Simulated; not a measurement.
## C (Fd-3m): Ag_C, q = −1

Aim: the structure, spin and electronic states of Ag_C in C (Fd-3m) with charge −1. The model is a cell of 128 host atoms with 1 C taken out and 1 Ag put in.

Main program and level: unnamed code; plane-wave PAW DFT, PBEsol; relaxation and single points of a defect supercell at fixed charge in a uniform background.

## 1. The starting structure

The cell holds 128 atoms: 127 C and 1 Ag. Cell: a = 10.052 Å, b = 10.052 Å, c = 10.052 Å, α = 60.0°, β = 60.0°, γ = 60.0°. It derives from C (space group Fd-3m). Nearest the centre at fractional (0.500, 0.500, 0.500): Ag85 at 0.00 Å, C86 at 1.54 Å, C54 at 1.54 Å, C78 at 1.54 Å, C84 at 1.54 Å, C53 at 2.51 Å, C55 at 2.51 Å, C83 at 2.51 Å. The cell carries charge −1.

The host's dielectric constants go in as inputs: 5.87 for the electrons alone, 5.87 with the ions, from a response run on this crystal (DFPT, PBEsol) at that run's own cell.

The cell's shortest repeat is 10.1 Å.

The total moment is held at 2 μB.

## 2. Relaxing the atoms, PBEsol

Each atom starts 0.05 Å or so off its site in a random direction: a symmetric start keeps its symmetry, and would miss off-centre moves and Jahn–Teller distortions. Forces are taken at one point at (¼, ¼, ¼). The cell holds 1 electron more than the neutral one, with a uniform background that keeps it neutral on the whole. The moment is locked at 2 μB to get this spin state; other moments, where tried, are runs of their own.

qm1_M2.relax/input.yaml

```yaml
crystal:
  lattice:
    - [0.0, 7.10752372, 7.10752372]
    - [7.10752372, 0.0, 7.10752372]
    - [7.10752372, 7.10752372, 0.0]
  atoms:
    - { symbol: C, position: [0.0, 0.0, 0.0] }
    - { symbol: C, position: [0.0625, 0.0625, 0.0625] }
[... 19 atom lines left out ...]
    - { symbol: C, position: [0.0625, 0.5625, 0.5625] }
[... 1 atom line left out ...]
    - { symbol: C, position: [0.0625, 0.5625, 0.8125] }
[... 21 atom lines left out ...]
    - { symbol: C, position: [0.3125, 0.3125, 0.5625] }
    - { symbol: C, position: [0.25, 0.25, 0.75] }
    - { symbol: C, position: [0.3125, 0.3125, 0.8125] }
[... 3 atom lines left out ...]
    - { symbol: C, position: [0.3125, 0.5625, 0.3125] }
    - { symbol: C, position: [0.25, 0.5, 0.5] }
    - { symbol: C, position: [0.3125, 0.5625, 0.5625] }
    - { symbol: C, position: [0.25, 0.5, 0.75] }
    - { symbol: C, position: [0.3125, 0.5625, 0.8125] }
[... 2 atom lines left out ...]
    - { symbol: C, position: [0.25, 0.75, 0.25] }
    - { symbol: C, position: [0.3125, 0.8125, 0.3125] }
    - { symbol: C, position: [0.25, 0.75, 0.5] }
    - { symbol: C, position: [0.3125, 0.8125, 0.5625] }
    - { symbol: C, position: [0.25, 0.75, 0.75] }
[... 6 atom lines left out ...]
    - { symbol: C, position: [0.5625, 0.0625, 0.5625] }
[... 1 atom line left out ...]
    - { symbol: C, position: [0.5625, 0.0625, 0.8125] }
[... 3 atom lines left out ...]
    - { symbol: C, position: [0.5625, 0.3125, 0.3125] }
    - { symbol: C, position: [0.5, 0.25, 0.5] }
    - { symbol: C, position: [0.5625, 0.3125, 0.5625] }
    - { symbol: C, position: [0.5, 0.25, 0.75] }
    - { symbol: C, position: [0.5625, 0.3125, 0.8125] }
[... 1 atom line left out ...]
    - { symbol: C, position: [0.5625, 0.5625, 0.0625] }
    - { symbol: C, position: [0.5, 0.5, 0.25] }
    - { symbol: C, position: [0.5625, 0.5625, 0.3125] }
    - { symbol: Ag, position: [0.5, 0.5, 0.5] }
    - { symbol: C, position: [0.5625, 0.5625, 0.5625] }
    - { symbol: C, position: [0.5, 0.5, 0.75] }
    - { symbol: C, position: [0.5625, 0.5625, 0.8125] }
[... 1 atom line left out ...]
    - { symbol: C, position: [0.5625, 0.8125, 0.0625] }
    - { symbol: C, position: [0.5, 0.75, 0.25] }
    - { symbol: C, position: [0.5625, 0.8125, 0.3125] }
    - { symbol: C, position: [0.5, 0.75, 0.5] }
    - { symbol: C, position: [0.5625, 0.8125, 0.5625] }
[... 7 atom lines left out ...]
    - { symbol: C, position: [0.8125, 0.0625, 0.5625] }
[... 4 atom lines left out ...]
    - { symbol: C, position: [0.75, 0.25, 0.25] }
    - { symbol: C, position: [0.8125, 0.3125, 0.3125] }
    - { symbol: C, position: [0.75, 0.25, 0.5] }
    - { symbol: C, position: [0.8125, 0.3125, 0.5625] }
    - { symbol: C, position: [0.75, 0.25, 0.75] }
[... 2 atom lines left out ...]
    - { symbol: C, position: [0.8125, 0.5625, 0.0625] }
    - { symbol: C, position: [0.75, 0.5, 0.25] }
    - { symbol: C, position: [0.8125, 0.5625, 0.3125] }
    - { symbol: C, position: [0.75, 0.5, 0.5] }
[... 5 atom lines left out ...]
    - { symbol: C, position: [0.75, 0.75, 0.25] }
[... 4 atom lines left out ...]
    - { symbol: C, position: [0.8125, 0.8125, 0.8125] }
  host:
    repeats: [4, 4, 4]
    atoms:
      - { symbol: C, position: [0.0, 0.0, 0.0] }
      - { symbol: C, position: [0.25, 0.25, 0.25] }
total_charge: -1
basis:
  ecutwfc: 420
  xc_grid: 2
hamiltonian:
  xc: pbesol
  pseudopotentials: { kind: paw, paw: { folder: soft_1 }, xc_functional: pbe }
kpoints:
  mp_grid: { grid: [1, 1, 1], shift: [0.25, 0.25, 0.25] }
magnetization:
  spin_polarized: true
  initial_magnetization: 2
  spin_locking: { lock_magnetization: hard }
scf:
  occupations: { method: fixed }
  max_iter: 80
output:
  forces: true
  charged_corrections:
    epsilon: 5.87
    static_epsilon: 5.87
    defect_position: [0.5, 0.5, 0.5]
relax:
  f_tol: 0.02
  max_steps: 80
  random_displacement: { amplitude: 0.05, seed: 3628 }
checkpoint:
  write: "../qm1_M2.relax.run"
  compress: false
  write_wavefunctions: true
  write_every: 100000
```

Run with:

```sh
$ dft run input.yaml --threads 4 --pin off --max-ram 7536MiB --backend cpu --events-out ev --progress --plain --runs-dir out
```

Numbers of over 12 decimals in the logs are rounded to 6 here.

The log of the run:

```text
[... repeated set-up lines and file paths are left out, and long positions are rounded to six places ...]
Engine: dft, aarch64-unknown-linux-gnu
Pseudopotentials: kind: paw
Pseudopotential: C, paw, valence charge 4, recommended cutoff 420 eV (normal), soft_1/C.paw
Pseudopotential: Ag, paw, valence charge 19, recommended cutoff 420 eV (normal), soft_1/Ag.paw
Functional definition: PBEsol
  exchange = pbesol_x
  correlation = pbesol_c
Crystal: 128 atoms, lattice volume = 718.100 Å³
Basis set: ecut = 420 eV, 14163 PW (Γ), exchange–correlation on 144×144×144 points (8 copies of the dense FFT grid, shifted against one another)
Bands: 393, of which v1, the nominal top of the filled ones, is band 264 counted from 1 (263 counted from 0)
Symmetry: 1 space group operations
k-points: 1
Non-local potential: C, projectors of the file, l = 0: 2, l = 1: 2, l = 2: 1
Non-local potential: Ag, projectors of the file, l = 0: 3, l = 1: 2, l = 2: 2, l = 3: 1
PAW form: soft (Blöchl's): semilocal exchange-correlation on the pseudo side does not see the compensation charge
PAW frozen core: C, regenerated for the run's functional, and the local potential with it (the file was generated under x = pbe(κ = 0.804, μ = 0.219515), c = pbe(β = 0.066725))
PAW frozen core: Ag, regenerated for the run's functional, and the local potential with it (the file was generated under x = pbe(κ = 0.804, μ = 0.219515), c = pbe(β = 0.066725))
PAW one-centre angular grid: C, 110 points (default); XC on 64 Gauss nodes
PAW one-centre angular grid: Ag, 590 points (default); XC on 64 Gauss nodes
Initial density: superposition of atomic densities (chi_scale 0.1, normalization cell, long waves kept (reshape's long-wave potential 0.33 eV rms))
Starting moments: Σ|m| = 2 μB on 128 of 128 sites
Initial wavefunctions: pseudopotential atomic-orbital guess
Functional: x = pbesol(κ = 0.804, μ = 0.123457), c = pbesol(β = 0.046)
SCF iter   1: F=—  HF=-38831.528971 eV  |F-HF|=—  |Δ(HF+E_count)|=         —  Δρ=7.23e-2 (↑7.23e-2 ↓7.13e-2)  dr2=1.14e2  dr2_m=3.17e-1  M=2.000 μB ∫|m|=2.004 μB  β_m=0.30  ethr=3.10e-3  ⟨swp⟩=4.0  Hψ=2656  notcnv=0  defer=238
preconditioner: auto → Resta (q_TF=auto, 2.592 Å⁻¹)  ε∞=4.4  [insulator: Δε(μ)=0.171 eV  Ē_g=17.231 eV  n_scr=180 (ndim 8)  ℏωp=31.6 eV  f_vac=0.000  ε∞_Penn≈4.4]
spin=Collinear: Resta preconditioning applied to the charge; magnetization (m = ρ↑ − ρ↓) channel mixes plain (no charge-response kernel on spin).
SCF iter   2: F=—  HF=-38811.312158 eV  |F-HF|=—  |Δ(HF+E_count)|=    2.02e1  Δρ=5.18e-2 (↑5.18e-2 ↓5.13e-2)  dr2=5.72e1  dr2_m=1.48e-1  M=2.000 μB ∫|m|=2.005 μB  β_m=0.65  ethr=3.10e-3  ⟨swp⟩=3.5  Hψ=1333  notcnv=0  defer=249
SCF iter   3: F=—  HF=-38789.971885 eV  |F-HF|=—  |Δ(HF+E_count)|=    2.13e1  Δρ=4.79e-3 (↑4.75e-3 ↓4.79e-3)  dr2=4.31e-1  dr2_m=1.18e-3  M=2.000 μB ∫|m|=2.046 μB  β_m=0.70  ethr=3.10e-3  ⟨swp⟩=3.0  Hψ=1344  notcnv=0  defer=253
SCF iter   4: F=—  HF=-38790.028265 eV  |F-HF|=—  |Δ(HF+E_count)|=   5.64e-2  Δρ=1.73e-3 (↑1.73e-3 ↓1.67e-3)  dr2=3.86e-2  dr2_m=2.26e-4  M=2.000 μB ∫|m|=2.056 μB  β_m=0.82  ethr=8.17e-5  ⟨swp⟩=2.5  Hψ=1334  notcnv=0  defer=254
SCF iter   5: F=—  HF=-38790.058120 eV  |F-HF|=—  |Δ(HF+E_count)|=   2.99e-2  Δρ=5.40e-4 (↑5.27e-4 ↓5.40e-4)  dr2=7.85e-3  dr2_m=2.67e-5  M=2.000 μB ∫|m|=2.061 μB  β_m=0.74  ethr=7.31e-6  ⟨swp⟩=3.0  Hψ=1083  notcnv=0  defer=254
SCF iter   6: F=—  HF=-38790.056730 eV  |F-HF|=—  |Δ(HF+E_count)|=   1.39e-3  Δρ=1.42e-4 (↑1.28e-4 ↓1.42e-4)  dr2=3.34e-4  dr2_m=3.33e-6  M=2.000 μB ∫|m|=2.062 μB  β_m=0.73  ethr=1.49e-6  ⟨swp⟩=3.0  Hψ=1082  notcnv=0  defer=254
SCF iter   7: F=—  HF=-38790.056794 eV  |F-HF|=—  |Δ(HF+E_count)|=   6.40e-5  Δρ=3.14e-5 (↑3.14e-5 ↓3.11e-5)  dr2=1.08e-5  dr2_m=2.76e-7  M=2.000 μB ∫|m|=2.062 μB  β_m=0.79  ethr=6.33e-8  ⟨swp⟩=2.5  Hψ=1074  notcnv=0  defer=254
SCF iter   8: F=—  HF=-38790.056807 eV  |F-HF|=—  |Δ(HF+E_count)|=   1.27e-5  Δρ=1.14e-5 (↑6.32e-6 ↓1.14e-5)  dr2=1.57e-6  dr2_m=1.59e-7  M=2.000 μB ∫|m|=2.063 μB  β_m=0.77  ethr=1.89e-9  ⟨swp⟩=3.5  Hψ=1747  notcnv=0
SCF iter   9: F=-38790.056807 eV  HF=-38790.056807 eV  |F-HF|=3.99e-8  |Δ(HF+E_count)|=   3.28e-7  Δρ=2.32e-6 (↑2.32e-6 ↓1.62e-6)  dr2=8.41e-8  dr2_m=5.28e-9  M=2.000 μB ∫|m|=2.063 μB  ethr=2.97e-10  ⟨swp⟩=3.5  Hψ=1370  notcnv=0
SCF 1 converged in 9 iterations: F = -38790.056807 eV  dr2 = 8.41e-8
  greatest PAW one-centre occupation: 1.002 electrons in one spin orbital (limit 2), on the Ag atom at site 84 (counted from 0), in its partial waves of l = 1
relax step   1: F+E_penalty+E_count = -38790.05680688 eV  Δ(F+E_penalty+E_count) = +0.000e0 eV  max|allowed force component| = 2.208e1 eV/Å  Δτ_max = 0.0000 Å  (9 SCF iters, dr2 threshold 1.00e-5 eV, accepted)
[... the SCF cycles and remarks between the steps are left out from here to the last step ...]
relax step   2: F+E_penalty+E_count = -38809.43818071 eV  Δ(F+E_penalty+E_count) = -1.938e1 eV  max|allowed force component| = 7.947e0 eV/Å  Δτ_max = 0.1974 Å  (6 SCF iters, dr2 threshold 1.00e-4 eV, accepted)
relax step   3: F+E_penalty+E_count = -38814.57440129 eV  Δ(F+E_penalty+E_count) = -5.136e0 eV  max|allowed force component| = 1.035e0 eV/Å  Δτ_max = 0.1804 Å  (7 SCF iters, dr2 threshold 1.00e-4 eV, accepted)
relax step   4: F+E_penalty+E_count = -38814.54458479 eV  Δ(F+E_penalty+E_count) = +2.982e-2 eV  max|allowed force component| = 7.175e-1 eV/Å  Δτ_max = 0.0675 Å  (6 SCF iters, dr2 threshold 6.70e-5 eV, rejected (line search))
relax step   5: F+E_penalty+E_count = -38814.69166981 eV  Δ(F+E_penalty+E_count) = -1.173e-1 eV  max|allowed force component| = 1.717e-1 eV/Å  Δτ_max = 0.0329 Å  (8 SCF iters, accepted)
relax step   6: F+E_penalty+E_count = -38814.69771281 eV  Δ(F+E_penalty+E_count) = -6.043e-3 eV  max|allowed force component| = 7.115e-2 eV/Å  Δτ_max = 0.0099 Å  (6 SCF iters, dr2 threshold 1.84e-6 eV, accepted)
relax step   7: F+E_penalty+E_count = -38814.69844246 eV  Δ(F+E_penalty+E_count) = -7.297e-4 eV  max|allowed force component| = 6.965e-2 eV/Å  Δτ_max = 0.0029 Å  (7 SCF iters, accepted)
relax step   8: F+E_penalty+E_count = -38814.69957377 eV  Δ(F+E_penalty+E_count) = -1.131e-3 eV  max|allowed force component| = 4.689e-2 eV/Å  Δτ_max = 0.0095 Å  (7 SCF iters, dr2 threshold 8.33e-7 eV, accepted)
relax step   9: F+E_penalty+E_count = -38814.65759789 eV  Δ(F+E_penalty+E_count) = +4.198e-2 eV  max|allowed force component| = 5.899e-1 eV/Å  Δτ_max = 0.0383 Å  (8 SCF iters, dr2 threshold 9.97e-7 eV, rejected (line search))
SCF iter   1: F=—  HF=-38814.709577 eV  |F-HF|=—  |Δ(HF+E_count)|=         —  Δρ=1.34e-3 (↑1.34e-3 ↓1.32e-3)  dr2=3.25e-2  dr2_m=1.65e-3  M=2.000 μB ∫|m|=2.185 μB  β_m=0.30  ethr=7.66e-5  ⟨swp⟩=5.0  Hψ=1478  notcnv=0  defer=254
SCF iter   2: F=—  HF=-38814.704275 eV  |F-HF|=—  |Δ(HF+E_count)|=   5.30e-3  Δρ=9.28e-4 (↑9.28e-4 ↓8.88e-4)  dr2=1.32e-2  dr2_m=8.23e-4  M=2.000 μB ∫|m|=2.186 μB  β_m=0.57  ethr=6.16e-6  ⟨swp⟩=2.0  Hψ=818  notcnv=0  defer=254
SCF iter   3: F=—  HF=-38814.700779 eV  |F-HF|=—  |Δ(HF+E_count)|=   3.50e-3  Δρ=1.80e-4 (↑1.54e-4 ↓1.80e-4)  dr2=4.48e-4  dr2_m=4.08e-5  M=2.000 μB ∫|m|=2.187 μB  β_m=0.60  ethr=2.49e-6  ⟨swp⟩=3.0  Hψ=1073  notcnv=0  defer=250
SCF iter   4: F=—  HF=-38814.700731 eV  |F-HF|=—  |Δ(HF+E_count)|=   4.81e-5  Δρ=4.35e-5 (↑4.30e-5 ↓4.35e-5)  dr2=3.12e-5  dr2_m=2.14e-6  M=2.000 μB ∫|m|=2.187 μB  β_m=0.66  ethr=8.49e-8  ⟨swp⟩=2.0  Hψ=1072  notcnv=0  defer=241
SCF iter   5: F=—  HF=-38814.700049 eV  |F-HF|=—  |Δ(HF+E_count)|=   6.82e-4  Δρ=1.36e-5 (↑1.21e-5 ↓1.36e-5)  dr2=2.82e-6  dr2_m=1.95e-7  M=2.000 μB ∫|m|=2.187 μB  β_m=0.74  ethr=5.91e-9  ⟨swp⟩=2.0  Hψ=1072  notcnv=0  defer=241
SCF iter   6: F=—  HF=-38814.700049 eV  |F-HF|=—  |Δ(HF+E_count)|=   1.82e-7  Δρ=4.77e-6 (↑3.31e-6 ↓4.77e-6)  dr2=3.46e-7  dr2_m=2.29e-8  M=2.000 μB ∫|m|=2.187 μB  β_m=0.75  ethr=5.34e-10  ⟨swp⟩=2.0  Hψ=1073  notcnv=0  defer=241
iter 7 did not close the SCF: its close was put off for a magnetic moment that had not settled (scf_convergence_deferred on its scf_iter line)
SCF iter   7: F=-38814.700049 eV  HF=-38814.700049 eV  |F-HF|=3.06e-8  |Δ(HF+E_count)|=   4.33e-9  Δρ=1.55e-6 (↑1.45e-6 ↓1.55e-6)  dr2=4.70e-8  dr2_m=1.65e-9  M=2.000 μB ∫|m|=2.187 μB  β_m=0.72  ethr=1.89e-11  ⟨swp⟩=4.0  Hψ=1956  notcnv=0
SCF iter   8: F=-38814.700049 eV  HF=-38814.700049 eV  |F-HF|=6.55e-10  |Δ(HF+E_count)|=   3.84e-9  Δρ=5.17e-7 (↑3.29e-7 ↓5.17e-7)  dr2=2.93e-9  dr2_m=4.64e-10  M=2.000 μB ∫|m|=2.187 μB  ethr=8.90e-12  ⟨swp⟩=1.5  Hψ=1868  notcnv=0
SCF 10 converged in 8 iterations: F = -38814.700049 eV  dr2 = 2.93e-9
relax step  10: F+E_penalty+E_count = -38814.70004909 eV  Δ(F+E_penalty+E_count) = -4.753e-4 eV  max|allowed force component| = 1.637e-2 eV/Å  Δτ_max = 0.0095 Å  (8 SCF iters, accepted)
NSCF: frozen V_eff on 1 k-points
the band table was solved once a step of the walk had ended and its energy, with any forces and stress, was formed, with the checks that follow a solve (3651 applications of the Hamiltonian). They found nothing against the state; [...]
SCF converged after 8 iterations
Stability checked in part: among states of this total moment the steps that led to this state did not find it unstable. No probe was made; neither looks for a lower state of another moment (fixed_total_moment; see scf.lower_state_search)
Magnetization: 2.0000 μB (265.0000 up, 263.0000 down)
Absolute magnetization: 2.1927 μB (∫|ρ↑−ρ↓|, with the PAW one-centre terms)
Spin contamination: 0.0040 ħ² per cell (⟨S²⟩ above its minimum at these occupations)
Per-site moments (μB) at R_I (Å): [(-0.00011208, 0.634427), (0.000744439, 0.634022), (-0.000122427, 0.633912), [... 125 left out ...]
Free energy (F): -38814.700049 eV
Harris-Foulkes:  -38814.700049 eV  (|F-HF|=6.55e-10)
Internal energy: -38814.700049 eV  (E = F + TS)
E sigma→0 (E₀):  -38814.700049 eV
Fermi energy:    16.409797 (↑ 16.285293, ↓ 16.409797) eV
--- Per-component energies (eV) ---
  E_band       = 2142.421024
  E_kinetic    = 11995.661895
  E_local      = -10080.892381  (includes V_loc(G=0)·N_el)
  E_nonlocal   = 2963.407303
  E_hartree    = 3235.689312
  E_xc         = -6214.327468
  E_vxc        = -7706.106523  (∫ρ·V_xc dr)
  E_paw        = -16097.602946  (= ΣΔE_a)
  E_vpaw       = -1501.030444  (= ΣTr[D̂ρ^β])
  E_aug_tail   = 0.002968  (compensation charges beyond the density's cutoff)
  E_ewald      = -24619.641234
  E_core_change = 3.002502  (= ΣΔE_core)
  E_smearing   = -0.000000  (= −TS)
  E_closure    = 0.000000  (closes the sum)
  E_deformation_potential = -22.170011  (in the stress; not in F)
  Σ components = -38814.700049   (vs F -38814.700049, Δ=0.00e0)
--- Forces (eV/Å), atoms counted from 1 ---
  atom   1  C     -0.00056451     0.00028059     0.00036906
  atom   2  C     -0.00040929    -0.00138019     0.00454129
  [... 50 atoms left out ...]
  atom  53  C      0.00512641     0.00008369    -0.00135581
  atom  54  C     -0.00745457    -0.00054323     0.01410305
  atom  55  C     -0.00138682    -0.00199186     0.00023727
  [... 5 atoms left out ...]
  atom  61  C      0.00098909    -0.00200392    -0.00585837
  [... 16 atoms left out ...]
  atom  78  C     -0.01574679    -0.00182738    -0.00782390
  atom  79  C      0.00471490    -0.00167499     0.00137436
  [... 4 atoms left out ...]
  atom  84  C      0.00344394    -0.00405648    -0.01637160
  atom  85  Ag     0.00126797     0.01592816     0.00882123
  atom  86  C      0.00320096    -0.00795137    -0.00568137
  atom  87  C      0.00326949     0.00254535     0.00683844
  [... 41 atoms left out ...]
  max |Σ_I F_I| component: 8.33e-6 eV/Å
--- Charged-cell corrections in eV (Makov–Payne, q = -1.000 e, ε = 5.870) ---
  F (periodic)     = -38814.700049  (uncorrected; the corrections below are reported, never added to it)
  E_corr1          = +0.395605  (monopole, q²α_M/2εL)
  F Makov-Payne    = -38814.304444  (F + E_corr1; no measured alignment; for a localised charge, not one spread in a band: unchecked)
  no potential alignment in this run, which stands beside a crystal: run the host's input off dft write-host-input, and read the two finished runs by dft place-levels (neither reads a slab, a wire or a sheet, whose cell leaves a vacuum)
--- Band table (eV) ---
  k-point 0 ↑: bands = ["-78.0859", "-41.7659", "-41.7533", "-41.5032", [... 385 left out ...] "24.7417", "24.7742", "24.8404", "24.8411"]
  k-point 0 ↓: bands = ["-77.8413", "-41.4901", "-41.4835", "-41.3267", [... 385 left out ...] "24.7621", "24.7883", "24.8640", "24.8647"]
--- Relaxed structure (10 steps of the walk, 8 accepted, 0 SCFs on fresh bases) ---
  F+E_penalty+E_count = -38814.70004909 eV   max|allowed force component| = 1.637e-2 eV/Å
  atoms:
    - { symbol: C, position: [-8.65039791744567e-5, 0.000165, -0.000174] }
    - { symbol: C, position: [0.062461, 0.062736, 0.062417] }
    [... 50 atoms left out ...]
    - { symbol: C, position: [0.243011, 0.501303, 0.500943] }
    - { symbol: C, position: [0.271275, 0.574854, 0.574556] }
    - { symbol: C, position: [0.244633, 0.501174, 0.752535] }
    [... 5 atoms left out ...]
    - { symbol: C, position: [0.244627, 0.752876, 0.500832] }
    [... 16 atoms left out ...]
    - { symbol: C, position: [0.574541, 0.272536, 0.574558] }
    - { symbol: C, position: [0.500960, 0.244995, 0.752607] }
    [... 4 atoms left out ...]
    - { symbol: C, position: [0.574630, 0.574947, 0.271824] }
    - { symbol: Ag, position: [0.501483, 0.503112, 0.502324] }
    - { symbol: C, position: [0.579040, 0.578550, 0.578351] }
    - { symbol: C, position: [0.502740, 0.502782, 0.753654] }
    [... 41 atoms left out ...]
```

It took 6.6 min on 4 threads of Arm Neoverse V1, shared host; peak memory 3.4 GiB; 26 min of CPU time.

The steps of the relaxation:

| step | energy less that of the first step (eV) | largest force component (eV/Å) |
| --- | --- | --- |
| 1 | 0.0000 | 22.0764 |
| 2 | -19.3814 | 7.9466 |
| 3 | -24.5176 | 1.0354 |
| 4 | -24.4878 | 0.7175 |
| 5 | -24.6349 | 0.1717 |
| 6 | -24.6409 | 0.0712 |
| 7 | -24.6416 | 0.0696 |
| 8 | -24.6428 | 0.0469 |
| 9 | -24.6008 | 0.5899 |
| 10 | -24.6432 | 0.0164 |

Relaxation steps 4, 9 were tried and not accepted.

The atoms that moved most (Å, from the sites as typed, ahead of the random displacement, the mean shift of all atoms taken out):

| atom | dx | dy | dz | length |
| --- | --- | --- | --- | --- |
| C86 | 0.225 | 0.231 | 0.230 | 0.396 |
| C54 | 0.172 | -0.207 | -0.207 | 0.339 |
| C84 | -0.202 | -0.202 | 0.173 | 0.334 |
| C78 | -0.200 | 0.172 | -0.200 | 0.331 |
| C117 | 0.037 | 0.047 | 0.047 | 0.076 |
| C87 | 0.044 | 0.046 | 0.037 | 0.074 |
| C93 | 0.044 | 0.038 | 0.046 | 0.074 |
| C53 | 0.015 | -0.042 | -0.042 | 0.062 |

The largest force component ends at 0.0164 eV/Å, within the tolerance of 0.02 eV/Å. The energy fell by 24.64 eV, counted from the randomly displaced start.

Neighbours of Ag85 at the end:

| atom | distance (Å) |
| --- | --- |
| C86 | 1.880 |
| C54 | 1.891 |
| C84 | 1.893 |
| C78 | 1.894 |
| C93 | 2.528 |
| C87 | 2.531 |
| C117 | 2.538 |
| C61 | 2.547 |
| C55 | 2.549 |
| C91 | 2.552 |
| C79 | 2.556 |
| C115 | 2.558 |
| C109 | 2.560 |

(Part 1 of 2 ends here.)

[Logs are printed without paths, hosts, clocks, repeated set-up lines and the standing remarks that a program may print on its own settings, such as how far it seeks lower states.]

[Hosts, paths, dates, database ids (printed as entryN), source tags and the programs' standing remarks are cut or masked in the printed files.]

[A defect's name tells the site on which it was built; relaxed atoms can leave that site.]

[For some hosts the program warned that the k-mesh of the response run may be too coarse for force constants and the static dielectric constant; such warnings are not shown here.]
